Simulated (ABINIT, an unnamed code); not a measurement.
# MoSe2 (P6_3/mmc): bands and cutoff in G0W0 with ABINIT

What does each rung of G0W0 on MoSe2 (P6_3/mmc) cost, and what does it buy?

Program: ABINIT 10.8.3. Level of theory: PBE and many-body steps on it, plane waves. Results are calculated unless marked as measured.

The database entry behind the starting cell has ideal inner coordinates that were not refined, so it need not match the best structure at ambient conditions.

### 1. Starting point

Symmetry: P6_3/mmc, No. 194, hexagonal system. Conventional cell: a = 3.288 Å, b = 3.288 Å, c = 12.900 Å, α = 90.00°, β = 90.00°, γ = 120.00°. Mo has 6 Se at 2.49 Å nearest. Se has 3 Mo at 2.49 Å nearest. Farther neighbours and most contacts between anions are not listed.

The cell and positions come from the Crystallography Open Database and are kept as given unless a step says otherwise.

### 2. Empty states on the mesh, 6×6×1 mesh, 464 bands

This step: ABINIT 10.8.3; DFT, PBE, plane waves, norm-conserving pseudopotentials.

The sums over transitions need many empty states on a uniform mesh; this step solves for them.

run.abi reads:

```
acell 3*1.0 Angstrom
rprim 
  3.287999999975 0.000000000006 0.000000000000
  -1.643999999993 2.847491527619 0.000000000000
  0.000000000000 0.000000000000 12.900000000000
ntypat 2
znucl 42 34
natom 6
typat 1 1 2 2 2 2
xred 
  0.333333333333 0.666666666667 0.250000000000
  0.666666666667 0.333333333333 0.750000000000
  0.333333333333 0.666666666667 0.625000000000
  0.666666666667 0.333333333333 0.125000000000
  0.333333333333 0.666666666667 0.875000000000
  0.666666666667 0.333333333333 0.375000000000
pp_dirpath "pseudos"
pseudos "Mo.upf, Se.upf"
ecut 48
ngkpt 6 6 1
nshiftk 1
shiftk 0 0 0
kptopt 1
chksymbreak 0
iscf -2
irdden 1
istwfk *1
nband 464
nbdbuf 42
tolwfr 1e-09
nstep 60
prtvol 0
indata_prefix "in"
outdata_prefix "out"
tmpdata_prefix "tmp"
```

Started as:

```sh
> OMP_NUM_THREADS=1 mpirun -n 16 abinit run.abi > log
```

Numbers of over 12 decimals in the logs are rounded to 6 here.

Output:

```text
.Version 10.8.3 of ABINIT. v10.8.2 released Aug 2026.

 Symmetries : space group P6_3/m m c (#194); Bravais hP (primitive hexag.)
[... echo of the input left out ...]
== DATASET  1 ==================================================================
-   mpi_nproc: 16, omp_nthreads: 1 (-1 if OMP is not activated)
-    --> not optimal distribution: autoparal keyword recommended in input file <--

--- !DatasetInfo
iteration_state: {dtset: 1, }
dimensions: {natom: 6, nkpt: 7, mband: 464, nsppol: 1, nspinor: 1, nspden: 1, mpw: 12975, }
[...]
4.62012    4.62012    4.62533    4.62533    4.65374    4.65382    4.68530    4.68604
   4.69739    4.69899    4.70031    4.70216    4.70509    4.70831    4.71231    4.71831
 prteigrs : prtvol=0 or 1, do not print more k-points.

== END DATASET(S) ==============================================================
================================================================================

 -outvars: echo values of variables after computation  --------
            nband         464
             nkpt           7
          spgroup         194
 [... the other variables as echoed above ...]

 Calculation completed.
```

It took 13 min on 16 MPI ranks of Intel Xeon 6975P-C (Granite Rapids), shared host; peak memory 2.2 GiB; 3.3 h of CPU time.

This step gave:

- gap: 0.8933 eV
- k of the valence top: 0, 0, 0
- k of the conduction bottom: 0.3333, 0.3333, 0
- least direct gap: 1.376 eV
- k points computed: 7
- lowest point of the top converged band, above the valence top: 106.7911 eV

On this mesh the gap is 0.893 eV.

The density comes from a self-consistent run that is not shown.

### 3. Screening, 6×6×1 mesh, 107 bands, screening to 76.2 eV

The RPA dielectric matrix is built and inverted for each q.

This step: RPA screening on PBE, plane waves, norm-conserving pseudopotentials.

Edit run.abi of step 2 so:

```diff
@@ -24,10 +24,11 @@
 chksymbreak 0
-iscf -2
-irdden 1
 istwfk *1
-nband 464
-nbdbuf 42
-tolwfr 1e-09
-nstep 60
-prtvol 0
+occopt 1
+irdwfk 1
+optdriver 3
+nband 107
+ecuteps 2.8
+inclvkb 2
+awtr 1
+symchi 1
 indata_prefix "in"
```

Output:

```text
.Version 10.8.3 of ABINIT. v10.8.2 released Aug 2026.

 Symmetries : space group P6_3/m m c (#194); Bravais hP (primitive hexag.)
[... echo of the input left out ...]
== DATASET  1 ==================================================================
-   mpi_nproc: 16, omp_nthreads: 1 (-1 if OMP is not activated)

--- !DatasetInfo
iteration_state: {dtset: 1, }
dimensions: {natom: 6, nkpt: 7, mband: 107, nsppol: 1, nspinor: 1, nspden: 1, mpw: 12975, }
cutoff_energies: {ecut:  48.0, pawecutdg:  -1.0, }
electrons: {nelect:   1.24000000E+02, charge:   0.00000000E+00, occopt:   1.00000000E+00, tsmear:   1.00000000E-02, }

 SCREENING: Calculation of the susceptibility and dielectric matrices

 Based on a program developped by R.W. Godby, V. Olevano, G. Onida, and L. Reining.
 Incorporated in ABINIT by V. Olevano, G.-M. Rignanese, and M. Torrent.
.Using double precision arithmetic ; gwpc =  8

[... cell and pseudopotentials left out ...]
--------------------------------------------------------------------------------

 ==== K-mesh for the wavefunctions ====
 Number of points in the irreducible wedge :     7
[... list of points left out ...]
 Together with 24 symmetry operations and time-reversal symmetry
 yields    36 points in the full Brillouin Zone.

 ==== Q-mesh for the screening function ====
 Number of points in the irreducible wedge :     7
[... list of points left out ...]
 Together with 24 symmetry operations and time-reversal symmetry
 yields    36 points in the full Brillouin Zone.

 setmesh: FFT mesh size selected  =    24x   24x   96
          total number of points  =        55296

 vcoul_init : cutoff-mode = AUXILIARY_FUNCTION
 q-points for optical limit:   1
     1)      0.000010    0.000020    0.000030

- screening: taking advantage of time-reversal symmetry
- Maximum band index for partially occupied states nbvw = 62
- Remaining bands to be divided among processors   nbcw = 45
- Number of bands treated by each node ~2

 Number of electrons calculated from density =  124.0000; Expected =  124.0000
 average of density, n =  0.152139
 r_s =    1.1620
 omega_plasma =   37.6250 [eV]

 calculating chi0 at frequencies [eV] :
  1    0.000000E+00    0.000000E+00
  2    0.000000E+00    3.762497E+01

--------------------------------------------------------------------------------
  q-point number  1        q = ( 0.000000, 0.000000, 0.000000) [r.l.u.]
--------------------------------------------------------------------------------
[... chi0 elements left out ...]
 For q-point:  0.000010 0.000020 0.000030
  dielectric constant =  16.1202
  dielectric constant without local fields =  17.5063

  Average fulfillment of the sum rule on Im[epsilon] for q-point    1 :     29.65  [%]
[... wings left out ...]
  q-point number  2        q = ( 0.166667, 0.000000, 0.000000) [r.l.u.]
--------------------------------------------------------------------------------
[... chi0 elements left out ...]
  Average fulfillment of the sum rule on Im[epsilon] for q-point    2 :     31.36  [%]

 [... 5 further q-points ...]
```

It took 70 s on 16 MPI ranks; peak memory 9.8 GiB.

Numbers from this step:

```
ε∞ with local fields, on this mesh, along the program's q direction : 16.12
the same without local fields                                       : 17.51
plasma frequency                                                    : 37.62 eV
plane waves in the screening matrix                                 : 181
```

Local fields lower ε∞ by 8 %. On a Γ-centred mesh this coarse the value itself is usually too large, while a short band sum pulls it down.

### 4. 107 bands, 76.2 eV

The self-energy is evaluated for the states that the input lists, and the levels follow from it, in one-shot runs by the linearised quasiparticle equation.

This step: G0W0 on PBE, plane waves, norm-conserving pseudopotentials.

Edit run.abi of step 3 so:

```diff
@@ -27,8 +27,17 @@
 irdwfk 1
-optdriver 3
+optdriver 4
 nband 107
+gwcalctyp 0
+ecutsigx 48
+symsigma 1
+nkptgw 2
+kptgw 
+  0.0000000000 0.0000000000 0.0000000000
+  0.3333333333 0.3333333333 0.0000000000
+bdgw 
+  61 64
+  61 64
 ecuteps 2.8
-inclvkb 2
-awtr 1
-symchi 1
+irdscr 1
+ppmodel 1
 indata_prefix "in"
```

Output:

```text
.Version 10.8.3 of ABINIT. v10.8.2 released Aug 2026.

 Symmetries : space group P6_3/m m c (#194); Bravais hP (primitive hexag.)
[... echo of the input left out ...]
== DATASET  1 ==================================================================
-   mpi_nproc: 16, omp_nthreads: 1 (-1 if OMP is not activated)

--- !DatasetInfo
iteration_state: {dtset: 1, }
dimensions: {natom: 6, nkpt: 7, mband: 107, nsppol: 1, nspinor: 1, nspden: 1, mpw: 12975, }
cutoff_energies: {ecut:  48.0, pawecutdg:  -1.0, }
electrons: {nelect:   1.24000000E+02, charge:   0.00000000E+00, occopt:   1.00000000E+00, tsmear:   1.00000000E-02, }

 SIGMA: Calculation of the GW corrections

 Based on a program developped by R.W. Godby, V. Olevano, G. Onida, and L. Reining.
 Incorporated in ABINIT by V. Olevano, G.-M. Rignanese, and M. Torrent.
.Using double precision arithmetic ; gwpc =  8

[... cell and pseudopotentials left out ...]
--------------------------------------------------------------------------------

 ==== K-mesh for the wavefunctions ====
 Number of points in the irreducible wedge :     7
[... list of points left out ...]
 Together with 24 symmetry operations and time-reversal symmetry
 yields    36 points in the full Brillouin Zone.

 ==== Q-mesh for screening function ====
 Number of points in the irreducible wedge :     7
[... list of points left out ...]
 Together with 24 symmetry operations and time-reversal symmetry
 yields    36 points in the full Brillouin Zone.

 vcoul_init : cutoff-mode = AUXILIARY_FUNCTION
 q-points for optical limit:   1
     1)      0.000010    0.000020    0.000030
 setmesh: FFT mesh size selected  =    36x   36x  160
          total number of points  =       207360

 Number of electrons calculated from density =  124.0000; Expected =  124.0000
 average of density, n =  0.152139
 r_s =    1.1620
 omega_plasma =   37.6250 [eV]

 === KS Band Gaps ===
  >>>> For spin  1
   Minimum direct gap =   1.3759 [eV], located at k-point      :   0.3333  0.3333  0.0000
   Fundamental gap    =   0.8933 [eV], Top of valence bands at :   0.0000  0.0000  0.0000
                                       Bottom of conduction at :   0.3333  0.3333  0.0000
 SIGMA fundamental parameters:
 PLASMON POLE MODEL  1
 number of plane-waves for SigmaX                12965
 number of plane-waves for SigmaC and W            181
 number of plane-waves for wavefunctions         12965
 number of bands                                   107
 number of independent spin polarizations            1
 number of spinorial components                      1
 number of k-points in IBZ                           7
 number of q-points in IBZ                           7
 number of symmetry operations                      24
 number of k-points in BZ                           36
 number of q-points in BZ                           36
 number of frequencies for dSigma/dE                 9
 frequency step for dSigma/dE [eV]                0.25
 number of omega for Sigma on real axis              0
 max omega for Sigma on real axis  [eV]           0.00
 zcut for avoiding poles [eV]                     0.10

 EPSILON^-1 parameters (SCR file):
 dimension of the eps^-1 matrix on file            181
 dimension of the eps^-1 matrix used               181
 number of plane-waves for wavefunctions         12965
 number of bands                                   107
 number of q-points in IBZ                           7
 number of frequencies                               2
 number of real frequencies                          1
 number of imag frequencies                          1

 matrix elements of self-energy operator (all in [eV])

 Perturbative Calculation

--- !SelfEnergy_ee
iteration_state: {dtset: 1, }
kpoint     : [   0.000,    0.000,    0.000, ]
spin       : 1
KS_gap     :    2.414
QP_gap     :    2.865
Delta_QP_KS:    0.450
data: !SigmaeeData |
     Band     E0 <VxcDFT>   SigX SigC(E0)      Z dSigC/dE  Sig(E)    E-E0       E
       61   8.363 -14.862 -17.033   2.721   0.807  -0.239 -14.418   0.443   8.807
       62   9.239 -16.961 -17.537   1.682   0.791  -0.264 -16.086   0.875  10.113
       63  11.653 -16.441 -12.097  -2.692   0.802  -0.247 -15.116   1.325  12.978
       64  11.653 -16.441 -12.097  -2.692   0.802  -0.247 -15.116   1.325  12.978

--- !SelfEnergy_ee
iteration_state: {dtset: 1, }
kpoint     : [   0.333,    0.333,    0.000, ]
spin       : 1
KS_gap     :    1.376
QP_gap     :    1.823
Delta_QP_KS:    0.447
data: !SigmaeeData |
     Band     E0 <VxcDFT>   SigX SigC(E0)      Z dSigC/dE  Sig(E)    E-E0       E
       61   8.583 -16.246 -16.767   1.577   0.790  -0.267 -15.413   0.834   9.417
       62   8.756 -16.754 -17.196   1.582   0.789  -0.267 -15.855   0.899   9.655
       63  10.132 -17.558 -13.413  -2.434   0.787  -0.271 -16.211   1.347  11.479
       64  10.132 -17.558 -13.413  -2.434   0.787  -0.271 -16.211   1.347  11.479

== END DATASET(S) ==============================================================
================================================================================

 -outvars: echo values of variables after computation  --------
           etotal      0.0000000000E+00
            nband         107
             nkpt           7
          spgroup         194
 [... the other variables as echoed above ...]

 Calculation completed.
```

The job ended after 12 s (16 MPI ranks; peak memory 4.8 GiB; 3.1 min of CPU time).

Numbers from this step:

```
G0W0 gap on the points computed              : 1.366 eV
starting gap on the mesh                     : 0.8933 eV
k of the valence top                         : 0, 0, 0
k of the conduction bottom                   : 0.3333, 0.3333, 0
Z at the valence top                         : 0.791
Z at the conduction bottom                   : 0.787
least direct G0W0 gap on the computed points : 1.824 eV
```

The gap on the mesh goes from 0.89 eV to 1.37 eV, a correction of +0.47 eV.

### 5. Screening, 6×6×1 mesh, 209 bands, screening to 141.5 eV

This step: RPA screening on PBE, plane waves, norm-conserving pseudopotentials.

Edit run.abi of step 4 so:

```diff
@@ -27,17 +27,8 @@
 irdwfk 1
-optdriver 4
-nband 107
-gwcalctyp 0
-ecutsigx 48
-symsigma 1
-nkptgw 2
-kptgw 
-  0.0000000000 0.0000000000 0.0000000000
-  0.3333333333 0.3333333333 0.0000000000
-bdgw 
-  61 64
-  61 64
-ecuteps 2.8
-irdscr 1
-ppmodel 1
+optdriver 3
+nband 209
+ecuteps 5.2
+inclvkb 2
+awtr 1
+symchi 1
 indata_prefix "in"
```

Output:

```text
.Version 10.8.3 of ABINIT. v10.8.2 released Aug 2026.

 Symmetries : space group P6_3/m m c (#194); Bravais hP (primitive hexag.)
[... echo of the input left out ...]
== DATASET  1 ==================================================================
-   mpi_nproc: 16, omp_nthreads: 1 (-1 if OMP is not activated)

--- !DatasetInfo
iteration_state: {dtset: 1, }
dimensions: {natom: 6, nkpt: 7, mband: 209, nsppol: 1, nspinor: 1, nspden: 1, mpw: 12975, }
cutoff_energies: {ecut:  48.0, pawecutdg:  -1.0, }
electrons: {nelect:   1.24000000E+02, charge:   0.00000000E+00, occopt:   1.00000000E+00, tsmear:   1.00000000E-02, }

 SCREENING: Calculation of the susceptibility and dielectric matrices

 Based on a program developped by R.W. Godby, V. Olevano, G. Onida, and L. Reining.
 Incorporated in ABINIT by V. Olevano, G.-M. Rignanese, and M. Torrent.
.Using double precision arithmetic ; gwpc =  8

[... cell and pseudopotentials left out ...]
--------------------------------------------------------------------------------

 ==== K-mesh for the wavefunctions ====
 Number of points in the irreducible wedge :     7
[... list of points left out ...]
 Together with 24 symmetry operations and time-reversal symmetry
 yields    36 points in the full Brillouin Zone.

 ==== Q-mesh for the screening function ====
 Number of points in the irreducible wedge :     7
[... list of points left out ...]
 Together with 24 symmetry operations and time-reversal symmetry
 yields    36 points in the full Brillouin Zone.

 setmesh: FFT mesh size selected  =    24x   24x  108
          total number of points  =        62208

 vcoul_init : cutoff-mode = AUXILIARY_FUNCTION
 q-points for optical limit:   1
     1)      0.000010    0.000020    0.000030

- screening: taking advantage of time-reversal symmetry
- Maximum band index for partially occupied states nbvw = 62
- Remaining bands to be divided among processors   nbcw = 147
- Number of bands treated by each node ~9

 Number of electrons calculated from density =  124.0000; Expected =  124.0000
 average of density, n =  0.152139
 r_s =    1.1620
 omega_plasma =   37.6250 [eV]

 calculating chi0 at frequencies [eV] :
  1    0.000000E+00    0.000000E+00
  2    0.000000E+00    3.762497E+01

--------------------------------------------------------------------------------
  q-point number  1        q = ( 0.000000, 0.000000, 0.000000) [r.l.u.]
--------------------------------------------------------------------------------
[... chi0 elements left out ...]
 For q-point:  0.000010 0.000020 0.000030
  dielectric constant =  15.7555
  dielectric constant without local fields =  17.5575

  Average fulfillment of the sum rule on Im[epsilon] for q-point    1 :     41.76  [%]
[... wings left out ...]
  q-point number  2        q = ( 0.166667, 0.000000, 0.000000) [r.l.u.]
--------------------------------------------------------------------------------
[... chi0 elements left out ...]
  Average fulfillment of the sum rule on Im[epsilon] for q-point    2 :     42.97  [%]

 [... 5 further q-points ...]
```

The job ended after 3.6 min (16 MPI ranks; peak memory 12 GiB).

Numbers from this step:

| Item | Value |
| --- | --- |
| ε∞ with local fields, on this mesh, along the program's q direction | 15.76 |
| the same without local fields | 17.56 |
| plasma frequency | 37.62 eV |
| plane waves in the screening matrix | 463 |

(Continued in part 2 of 2.)

[Paths, hosts, dates, memory and timing lines, banners, echoed tables and standing remarks are left out of the program output.]

[Logs are printed without paths, hosts, clocks, repeated set-up lines and the standing remarks that a program may print on its own settings, such as how far it seeks lower states.]

[Runs of the session that timed out or met a known fault of the program may be left out.]

[Hosts, paths, dates, database ids (printed as entryN), source tags and the programs' standing remarks are cut or masked in the printed files.]

[G0W0 gaps are taken among the corrected bands and points alone; a level outside them can change the order at an edge.]

[Where the unnamed code stands beside ABINIT at settings called matched, ABINIT's density can come from a denser mesh and the files from another edition; pairs whose starting gaps differed by over 0.03 eV were left out, so agreement reads better than it is.]
